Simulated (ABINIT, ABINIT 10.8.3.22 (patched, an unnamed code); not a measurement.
# LiH (Fm-3m): G0W0 with ABINIT, start to end

How does a plane-wave GW calculation on LiH (Fm-3m) run from the first input to the gap?

Main program and level: ABINIT 10.8.3.22 (patched build); PBE and many-body steps on it, plane waves.

The database entry behind the starting cell differs from later determinations by our own check (the deuteride, about 0.2 % short), so it need not match the best structure at ambient conditions.

### Step 1. The structure

The structure is cubic, space group Fm-3m (No. 225). The conventional cell has a = 4.074 Å, b = 4.074 Å, c = 4.074 Å, α = 90.00°, β = 90.00°, γ = 90.00°. Li has 6 H at 2.04 Å nearest. H has 6 Li at 2.04 Å nearest. Farther neighbours are not listed.

The cell and positions come from the Crystallography Open Database and are kept as given unless a step says otherwise.

### Step 2. Ground state

This step: ABINIT 10.8.3.22 (patched build); DFT, PBE, plane waves, norm-conserving pseudopotentials.

The ground-state density comes first.

Input file run.abi:

```
acell 3*1.0 Angstrom
rprim 
  -0.000000000000 2.036750000000 2.036750000000
  2.036750000000 -0.000000000000 2.036750000000
  2.036750000000 2.036750000000 -0.000000000000
ntypat 2
znucl 3 1
natom 2
typat 1 2
xred 
  0.000000000000 0.000000000000 0.000000000000
  0.500000000000 0.500000000000 0.500000000000
pp_dirpath "pseudos"
pseudos "Li.upf, H.upf"
ecut 33
ngkpt 8 8 8
nshiftk 1
shiftk 0 0 0
kptopt 1
chksymbreak 0
nband 7
occopt 1
tolvrs 1e-10
nstep 60
prtwf 0
optforces 0
optstress 0
indata_prefix "in"
outdata_prefix "out"
tmpdata_prefix "tmp"
```

On the command line:

```sh
$ abinit run.abi > log
```

Numbers of over 12 decimals in the logs are rounded to 6 here.

The log of the run:

```text
.Version 10.8.3.22 of ABINIT. v10.8.2 released Aug 2026.

 Symmetries : space group Fm -3 m (#225); Bravais cF (face-center cubic)
================================================================================
 Values of the parameters that define the memory need of the present run
     intxc =       0    ionmov =       0      iscf =       7    lmnmax =       4
     lnmax =       4     mgfft =      30  mpssoang =       2    mqgrid =    3001
     natom =       2  nloc_mem =       1    nspden =       1   nspinor =       1
    nsppol =       1      nsym =      48    n1xccc =       0    ntypat =       2
    occopt =       1   xclevel =       2
-    mband =           7        mffmem =           1         mkmem =          29
       mpw =        1042          nfft =       27000          nkpt =          29
================================================================================
  Rough estimation (10% accuracy) of disk space for files :
================================================================================

--------------------------------------------------------------------------------
------------- Echo of variables that govern the present computation ------------
--------------------------------------------------------------------------------
 -outvars: echo values of preprocessed input variables --------
            acell      1.8897261259E+00  1.8897261259E+00  1.8897261259E+00 Bohr

      chksymbreak           0
             ecut      3.30000000E+01 Hartree
-          fftalg         112

              ixc     -101130
              kpt      0.00000000E+00  0.00000000E+00  0.00000000E+00
                       1.25000000E-01  0.00000000E+00  0.00000000E+00
                       2.50000000E-01  0.00000000E+00  0.00000000E+00
                       3.75000000E-01  0.00000000E+00  0.00000000E+00
                       5.00000000E-01  0.00000000E+00  0.00000000E+00
                       1.25000000E-01  1.25000000E-01  0.00000000E+00
                       2.50000000E-01  1.25000000E-01  0.00000000E+00
                       3.75000000E-01  1.25000000E-01  0.00000000E+00
                       5.00000000E-01  1.25000000E-01  0.00000000E+00
   [... 18 further rows ...]
                      -3.75000000E-01  5.00000000E-01  1.25000000E-01
                      -2.50000000E-01  5.00000000E-01  2.50000000E-01
         kptrlatt        8    0    0      0    8    0      0    0    8
          kptrlen      4.35453291E+01
P           mkmem          29
            natom           2
            nband           7
            ngfft          30      30      30
             nkpt          29
            nstep          60
             nsym          48
           ntypat           2
              occ      2.000000  2.000000  0.000000  0.000000  0.000000  0.000000
                       0.000000
        optforces           0
        optstress           0
            prtwf           0
            rprim     -0.0000000000E+00  2.0367500000E+00  2.0367500000E+00
[...]
spgroup         225

           tolvrs      1.00000000E-10

             xred      0.0000000000E+00  0.0000000000E+00  0.0000000000E+00
[...]
znucl        3.00000    1.00000

================================================================================

 chkinp: Checking input parameters for consistency.

================================================================================
== DATASET  1 ==================================================================
-   mpi_nproc: 1, omp_nthreads: -1 (-1 if OMP is not activated)

--- !DatasetInfo
iteration_state: {dtset: 1, }
dimensions: {natom: 2, nkpt: 29, mband: 7, nsppol: 1, nspinor: 1, nspden: 1, mpw: 1042, }
cutoff_energies: {ecut:  33.0, pawecutdg:  -1.0, }
electrons: {nelect:   4.00000000E+00, charge:   0.00000000E+00, occopt:   1.00000000E+00, tsmear:   1.00000000E-02, }

 Real(R)+Recip(G) space primitive vectors, cartesian coordinates (Bohr,Bohr^-1):
 R(1)=  0.0000000  3.8488997  3.8488997  G(1)= -0.1299073  0.1299073  0.1299073
 R(2)=  3.8488997  0.0000000  3.8488997  G(2)=  0.1299073 -0.1299073  0.1299073
 R(3)=  3.8488997  3.8488997  0.0000000  G(3)=  0.1299073  0.1299073 -0.1299073
 Unit cell volume ucvol=  1.1403542E+02 bohr^3
 Angles (23,13,12)=  6.00000000E+01  6.00000000E+01  6.00000000E+01 degrees

 getcut: wavevector=  0.0000  0.0000  0.0000  ngfft=  30  30  30
         ecut(hartree)=     33.000   => boxcut(ratio)=   2.13368

--- Pseudopotential description ------------------------------------------------
- Li Generated using ONCVPSP code by D. R. Hamann
-  3.00000   3.00000  171031                  znucl, zion, pspdat
12 -101130 1 -1 1944                          pspcod,pspxc,lmax,lloc,mmax
     nproj     2     2
  pspatm : epsatm=    2.74360059
         --- l  ekb(1:nproj) -->
[...]
pspatm: atomic psp has been read  and splines computed

- H Generated using ONCVPSP code by D. R. Hamann
-  1.00000   1.00000  171031                  znucl, zion, pspdat
12 -101130 1 -1 1166                          pspcod,pspxc,lmax,lloc,mmax
     nproj     2     1
  pspatm : epsatm=    0.36186929
         --- l  ekb(1:nproj) -->
             0   -1.701123   -0.534484
             1   -0.503321
 pspatm: atomic psp has been read  and splines computed

   1.24218795E+01                                ecore*ucvol(ha*bohr**3)
--------------------------------------------------------------------------------

_setup2: Arith. and geom. avg. npw (full set) are    1032.553    1032.522

================================================================================

--- !BeginCycle
iteration_state: {dtset: 1, }
solver: {iscf: 7, nstep: 60, nline: 4, wfoptalg: 0, }
tolerances: {tolvrs: 1.00E-10, }

     iter   Etot(hartree)      deltaE(h)  residm     vres2
 ETOT  1  -7.811692    -7.812E+00 6.179E-02 2.587E+01
 ETOT  2  -7.817687    -5.995E-03 2.470E-04 4.040E-01
 ETOT  3  -7.817700    -1.248E-05 1.186E-04 6.596E-03
 ETOT  4  -7.817700    -1.199E-07 2.107E-04 1.152E-04
 ETOT  5  -7.817700    -3.355E-09 9.743E-05 1.581E-07
 ETOT  6  -7.817700    -7.573E-12 9.509E-05 2.306E-09
 ETOT  7  -7.817700     3.553E-14 3.678E-05 2.465E-11

 At SCF step    7       vres2   =  2.47E-11 < tolvrs=  1.00E-10 =>converged.

--- !ResultsGS
iteration_state: {dtset: 1, }
comment   : Summary of ground state results
lattice_vectors:
- [ -0.0000000,   3.8488997,   3.8488997, ]
- [  3.8488997,  -0.0000000,   3.8488997, ]
- [  3.8488997,   3.8488997,  -0.0000000, ]
lattice_lengths: [   5.44317,    5.44317,    5.44317, ]
lattice_angles: [ 60.000,  60.000,  60.000, ] # degrees, (23, 13, 12)
lattice_volume:   1.1403542E+02
convergence: {deltae:  3.553E-14, res2:  2.465E-11, residm:  3.678E-05, diffor:  0.000E+00, }
etotal    :  -7.81769999E+00
entropy   :   0.00000000E+00
fermie    :  -1.27892219E-02
cartesian_stress_tensor: null
pressure_GPa: null
xred      :
- [  0.0000E+00,   0.0000E+00,   0.0000E+00, Li]
- [  5.0000E-01,   5.0000E-01,   5.0000E-01,  H]
cartesian_forces: null
force_length_stats: {min: null, max: null, mean: null, }

 Integrated electronic density in atomic spheres:
 ------------------------------------------------
 Atom  Sphere_radius  Integrated_density
    1        2.00000          2.24993717
    2        2.00000          1.27207296
================================================================================

 ----iterations are completed or convergence reached----

 Mean square residual over all n,k,spin=   27.132E-08; max=  36.778E-06
 reduced coordinates (array xred) for    2 atoms
       0.000000000000      0.000000000000      0.000000000000
       0.500000000000      0.500000000000      0.500000000000
 rms dE/dt=  0.0000E+00; max dE/dt=  0.0000E+00; dE/dt below (all hartree)
    1       0.000000000000      0.000000000000      0.000000000000
    2       0.000000000000      0.000000000000      0.000000000000

 cartesian coordinates (angstrom) at end:
    1      0.000000     0.000000     0.000000
    2      2.036750     2.036750     2.036750
 length scales=  1.889726125908  1.889726125908  1.889726125908 bohr
              =  1.000000000000  1.000000000000  1.000000000000 angstroms
 prteigrs : about to open file out_EIG
 Fermi (or HOMO) energy (hartree) =  -0.01279   Average Vxc (hartree)=  -0.30380
 Eigenvalues (hartree) for nkpt=  29  k points:
 kpt#   1, nband=  7, wtk=  0.00195, kpt=  0.0000  0.0000  0.0000 (reduced coord)
  -1.64081   -0.20586    0.55593    0.62682    0.62682    0.62682    0.79790
 prteigrs : prtvol=0 or 1, do not print more k-points.

--- !EnergyTerms
iteration_state     : {dtset: 1, }
comment             : Components of total free energy in Hartree
kinetic             :  5.77687050537612E+00
hartree             :  1.64440145734384E+00
xc                  : -2.05284246565358E+00
Ewald energy        : -3.40272690322020E+00
psp_core            :  1.08930009251063E-01
local_psp           : -5.17068083719169E+00
non_local_psp       : -4.72165175675943E+00
total_energy        : -7.81769999085387E+00
total_energy_eV     : -2.12730454006327E+02
band_energy         : -3.46840377958181E+00

== END DATASET(S) ==============================================================
================================================================================

 -outvars: echo values of variables after computation  --------
           etotal     -7.8176999909E+00
            nband           7
             nkpt          29
          spgroup         225
 [... the other variables as echoed above ...]

 Calculation completed.
```

The job ended after 3.9 s (1 MPI rank of Intel Xeon Platinum 8375C at 2.90GHz (Ice Lake), shared host; peak memory 0.06 GiB).

This step gave:

```
total energy               : -212.7305 eV
gap                        : 3.022 eV
k of the valence top       : 0.5, 0.5, 0
k of the conduction bottom : 0.5, 0.5, 0
least direct gap           : 3.022 eV
```

The gap is direct, at (0.500, 0.500, 0.000).

### Step 3. Bands along the symmetry lines

Levels along a band path, at the cheap level, show where the edges lie and whether the meshes to come will hold them.

Input file run.abi:

```
acell 3*1.0 Angstrom
rprim 
  -0.000000000000 2.036750000000 2.036750000000
  2.036750000000 -0.000000000000 2.036750000000
  2.036750000000 2.036750000000 -0.000000000000
ntypat 2
znucl 3 1
natom 2
typat 1 2
xred 
  0.000000000000 0.000000000000 0.000000000000
  0.500000000000 0.500000000000 0.500000000000
pp_dirpath "pseudos"
pseudos "Li.upf, H.upf"
ecut 33
iscf -2
irdden 1
kptopt 0
nkpt 50
kpt 
  0.00000000 0.00000000 0.00000000
  0.06250000 0.00000000 0.06250000
  0.12500000 0.00000000 0.12500000
  0.18750000 0.00000000 0.18750000
  0.25000000 0.00000000 0.25000000
  0.31250000 0.00000000 0.31250000
  0.37500000 0.00000000 0.37500000
  0.43750000 0.00000000 0.43750000
  0.50000000 0.00000000 0.50000000
  0.51562500 0.03125000 0.51562500
  0.53125000 0.06250000 0.53125000
  0.54687500 0.09375000 0.54687500
  0.56250000 0.12500000 0.56250000
  0.57812500 0.15625000 0.57812500
  0.59375000 0.18750000 0.59375000
  0.60937500 0.21875000 0.60937500
  0.62500000 0.25000000 0.62500000
  0.37500000 0.37500000 0.75000000
  0.32812500 0.32812500 0.65625000
  0.28125000 0.28125000 0.56250000
  0.23437500 0.23437500 0.46875000
  0.18750000 0.18750000 0.37500000
  0.14062500 0.14062500 0.28125000
  0.09375000 0.09375000 0.18750000
  0.04687500 0.04687500 0.09375000
  0.00000000 0.00000000 0.00000000
  0.06250000 0.06250000 0.06250000
  0.12500000 0.12500000 0.12500000
  0.18750000 0.18750000 0.18750000
  0.25000000 0.25000000 0.25000000
  0.31250000 0.31250000 0.31250000
  0.37500000 0.37500000 0.37500000
  0.43750000 0.43750000 0.43750000
  0.50000000 0.50000000 0.50000000
  0.50000000 0.46875000 0.53125000
  0.50000000 0.43750000 0.56250000
  0.50000000 0.40625000 0.59375000
  0.50000000 0.37500000 0.62500000
  0.50000000 0.34375000 0.65625000
  0.50000000 0.31250000 0.68750000
  0.50000000 0.28125000 0.71875000
  0.50000000 0.25000000 0.75000000
  0.50000000 0.21875000 0.71875000
  0.50000000 0.18750000 0.68750000
  0.50000000 0.15625000 0.65625000
  0.50000000 0.12500000 0.62500000
  0.50000000 0.09375000 0.59375000
  0.50000000 0.06250000 0.56250000
  0.50000000 0.03125000 0.53125000
  0.50000000 0.00000000 0.50000000
istwfk *1
nband 9
nbdbuf 2
tolwfr 1e-08
nstep 40
prtwf 0
prtvol 0
indata_prefix "in"
outdata_prefix "out"
tmpdata_prefix "tmp"
```

On the command line:

```sh
$ abinit run.abi > log
```

The log of the run:

```text
.Version 10.8.3.22 of ABINIT. v10.8.2 released Aug 2026.

 Symmetries : space group Fm -3 m (#225); Bravais cF (face-center cubic)
[... echo of the input left out ...]
== DATASET  1 ==================================================================
-   mpi_nproc: 1, omp_nthreads: -1 (-1 if OMP is not activated)

--- !DatasetInfo
iteration_state: {dtset: 1, }
dimensions: {natom: 2, nkpt: 50, mband: 9, nsppol: 1, nspinor: 1, nspden: 1, mpw: 1056, }
cutoff_energies: {ecut:  33.0, pawecutdg:  -1.0, }
electrons: {nelect:   4.00000000E+00, charge:   0.00000000E+00, occopt:   1.00000000E+00, tsmear:   1.00000000E-02, }

 Real(R)+Recip(G) space primitive vectors, cartesian coordinates (Bohr,Bohr^-1):
 R(1)=  0.0000000  3.8488997  3.8488997  G(1)= -0.1299073  0.1299073  0.1299073
 R(2)=  3.8488997  0.0000000  3.8488997  G(2)=  0.1299073 -0.1299073  0.1299073
 R(3)=  3.8488997  3.8488997  0.0000000  G(3)=  0.1299073  0.1299073 -0.1299073
 Unit cell volume ucvol=  1.1403542E+02 bohr^3
 Angles (23,13,12)=  6.00000000E+01  6.00000000E+01  6.00000000E+01 degrees

 getcut: wavevector=  0.0000  0.0000  0.0000  ngfft=  30  30  30
         ecut(hartree)=     33.000   => boxcut(ratio)=   2.13368

--- Pseudopotential description ------------------------------------------------
- Li Generated using ONCVPSP code by D. R. Hamann
-  3.00000   3.00000  171031                  znucl, zion, pspdat
12 -101130 1 -1 1944                          pspcod,pspxc,lmax,lloc,mmax
     nproj     2     2
  pspatm : epsatm=    2.74360059
         --- l  ekb(1:nproj) -->
             0   -4.951544   -1.544797
             1   -2.250661   -0.474685
 pspatm: atomic psp has been read  and splines computed

- H Generated using ONCVPSP code by D. R. Hamann
-  1.00000   1.00000  171031                  znucl, zion, pspdat
12 -101130 1 -1 1166                          pspcod,pspxc,lmax,lloc,mmax
     nproj     2     1
  pspatm : epsatm=    0.36186929
         --- l  ekb(1:nproj) -->
             0   -1.701123   -0.534484
             1   -0.503321
 pspatm: atomic psp has been read  and splines computed

--------------------------------------------------------------------------------

================================================================================
 prteigrs : about to open file out_EIG
 Non-SCF case, kpt    1 (  0.00000  0.00000  0.00000), residuals and eigenvalues=
  1.04E-09  5.73E-09  1.06E-09  9.15E-09  1.08E-09  6.52E-09  3.73E-09  6.83E-07
  9.41E-08
 -1.6408E+00 -2.0586E-01  5.5593E-01  6.2682E-01  6.2682E-01  6.2682E-01
[...]
Non-SCF case, kpt    2 (  0.06250  0.00000  0.06250), residuals and eigenvalues=
  4.88E-09  5.09E-09  3.30E-09  6.01E-10  5.35E-10  9.11E-10  8.80E-09  1.05E-07
  1.20E-07
 -1.6407E+00 -2.0249E-01  5.3564E-01  5.9928E-01  5.9928E-01  6.4245E-01
[...]
Non-SCF case, kpt    3 (  0.12500  0.00000  0.12500), residuals and eigenvalues=
  3.91E-09  2.31E-09  2.95E-09  8.49E-10  2.84E-09  5.00E-09  1.54E-09  2.70E-06
  8.58E-09
 -1.6405E+00 -1.9235E-01  4.9312E-01  5.4826E-01  5.4826E-01  6.5630E-01
[...]
Non-SCF case, kpt   49 (  0.50000  0.03125  0.53125), residuals and eigenvalues=
[...]
-1.6390E+00 -1.3086E-02  9.9547E-02  3.6416E-01  3.7742E-01  5.0546E-01
[...]
Non-SCF case, kpt   50 (  0.50000  0.00000  0.50000), residuals and eigenvalues=
[...]
-1.6390E+00 -1.2789E-02  9.8269E-02  3.7629E-01  3.7629E-01  4.9077E-01
[...]
--- !ResultsGS
iteration_state: {dtset: 1, }
comment   : Summary of ground state results
lattice_vectors:
- [ -0.0000000,   3.8488997,   3.8488997, ]
- [  3.8488997,  -0.0000000,   3.8488997, ]
- [  3.8488997,   3.8488997,  -0.0000000, ]
lattice_lengths: [   5.44317,    5.44317,    5.44317, ]
lattice_angles: [ 60.000,  60.000,  60.000, ] # degrees, (23, 13, 12)
lattice_volume:   1.1403542E+02
convergence: {deltae:  0.000E+00, res2:  0.000E+00, residm:  9.990E-09, diffor:  0.000E+00, }
etotal    :  -7.81769999E+00
entropy   :   0.00000000E+00
fermie    :  -1.27892219E-02
cartesian_stress_tensor: null
pressure_GPa: null
xred      :
- [  0.0000E+00,   0.0000E+00,   0.0000E+00, Li]
- [  5.0000E-01,   5.0000E-01,   5.0000E-01,  H]
cartesian_forces: null
force_length_stats: {min: null, max: null, mean: null, }

 Integrated electronic density in atomic spheres:
 ------------------------------------------------
 Atom  Sphere_radius  Integrated_density
[...]
================================================================================

 ----iterations are completed or convergence reached----

 Mean square residual over all n,k,spin=   29.651E-10; max=  99.900E-10
 reduced coordinates (array xred) for    2 atoms
       0.000000000000      0.000000000000      0.000000000000
       0.500000000000      0.500000000000      0.500000000000

 cartesian coordinates (angstrom) at end:
    1      0.000000     0.000000     0.000000
    2      2.036750     2.036750     2.036750
 length scales=  1.889726125908  1.889726125908  1.889726125908 bohr
              =  1.000000000000  1.000000000000  1.000000000000 angstroms
 prteigrs : about to open file out_EIG
 Eigenvalues (hartree) for nkpt=  50  k points:
 kpt#   1, nband=  9, wtk=  1.00000, kpt=  0.0000  0.0000  0.0000 (reduced coord)
[...]
kpt#   2, nband=  9, wtk=  1.00000, kpt=  0.0625  0.0000  0.0625 (reduced coord)
[...]
kpt#   3, nband=  9, wtk=  1.00000, kpt=  0.1250  0.0000  0.1250 (reduced coord)
[...]
kpt#  49, nband=  9, wtk=  1.00000, kpt=  0.5000  0.0313  0.5313 (reduced coord)
  -1.63896   -0.01309    0.09955    0.36416    0.37742    0.50546    0.59859    1.20315
   1.22809
 kpt#  50, nband=  9, wtk=  1.00000, kpt=  0.5000  0.0000  0.5000 (reduced coord)
  -1.63897   -0.01279    0.09827    0.37629    0.37629    0.49077    0.59808    1.22697
   1.22753

== END DATASET(S) ==============================================================
================================================================================

 -outvars: echo values of variables after computation  --------
            nband           9
             nkpt          50
          spgroup         225
 [... the other variables as echoed above ...]

 Calculation completed.
```

The job ended after 3.9 s (1 MPI rank; peak memory 0.06 GiB).

Numbers from this step:

| Quantity | Value |
| --- | --- |
| gap | 3.022 eV |
| k of the valence top | 0.5, 0, 0.5 |
| k of the conduction bottom | 0.5, 0, 0.5 |
| least direct gap | 3.022 eV |

The gap is 3.022 eV, as in the run before at this level.

Electronic bands along the path, in eV, zero at the top of the highest filled band; v1 is the highest filled band, c1 the lowest empty one:

```tsv
point	v2	v1	c1	c2	c3	c4
Γ	-44.30	-5.25	15.48	17.40	17.40	17.40
halfway	-44.28	-3.75	10.13	12.73	12.73	15.96
X	-44.25	0.00	3.02	10.59	10.59	13.70
halfway	-44.25	-0.08	3.30	8.96	10.86	15.50
U	-44.25	-0.47	4.13	7.41	11.68	15.68
jump to K	-44.25	-0.47	4.13	7.41	11.68	15.68
halfway	-44.27	-3.67	9.75	9.89	15.65	16.99
Γ	-44.30	-5.25	15.48	17.40	17.40	17.40
halfway	-44.28	-4.21	9.46	14.60	16.21	16.21
L	-44.26	-2.49	4.80	13.25	16.07	16.07
halfway	-44.26	-1.61	5.00	8.66	12.93	15.97
W	-44.25	-0.20	5.24	5.24	11.40	17.12
halfway	-44.25	-0.10	3.58	7.93	10.99	16.83
X	-44.25	0.00	3.02	10.59	10.59	13.70
```

The electronic bands as a text plot (rows in eV, shown from -8.0 to 9.0 only):

```
    8.7 |              ++     ++                      +       +
    8.0 |       ++       +    ++             ++              +
    7.2 |                 ++++                         +
    6.5 |                   ++                 +        +   +
    5.8 |         +                                      + +
    5.1 |                  +                    +++++++++++
    4.4 |                 +                                ++
    3.7 |          ++   ++                                   +
    3.0 |            +++                                      +++
    2.3 |
    1.6 |
    0.9 |
    0.2 |            ****                                  ******
   -0.6 |          **    **                             ***
   -1.3 |                  *                          **
   -2.0 |         *         **                      **
   -2.7 |       **            **                ****
   -3.4 |                       *            ***
   -4.1 |    ***                 **         *
   -4.8 | ***                      ***   ***
   -5.5 |*                            ***
   -6.2 |
   -6.9 |
   -7.6 |
         Γ           X  U|K            Γ         L        W     X
```

(Continued in part 2 of 2.)

[Paths, hosts, dates, memory and timing lines, banners, echoed tables and standing remarks are left out of the program output.]

[Logs are printed without paths, hosts, clocks, repeated set-up lines and the standing remarks that a program may print on its own settings, such as how far it seeks lower states.]

[Runs of the session that timed out or met a known fault of the program may be left out.]

[Hosts, paths, dates, database ids (printed as entryN), source tags and the programs' standing remarks are cut or masked in the printed files.]

[G0W0 gaps are taken among the corrected bands and points alone; a level outside them can change the order at an edge.]

[Where the unnamed code stands beside ABINIT at settings called matched, ABINIT's density can come from a denser mesh and the files from another edition; pairs whose starting gaps differed by over 0.03 eV were left out, so agreement reads better than it is.]
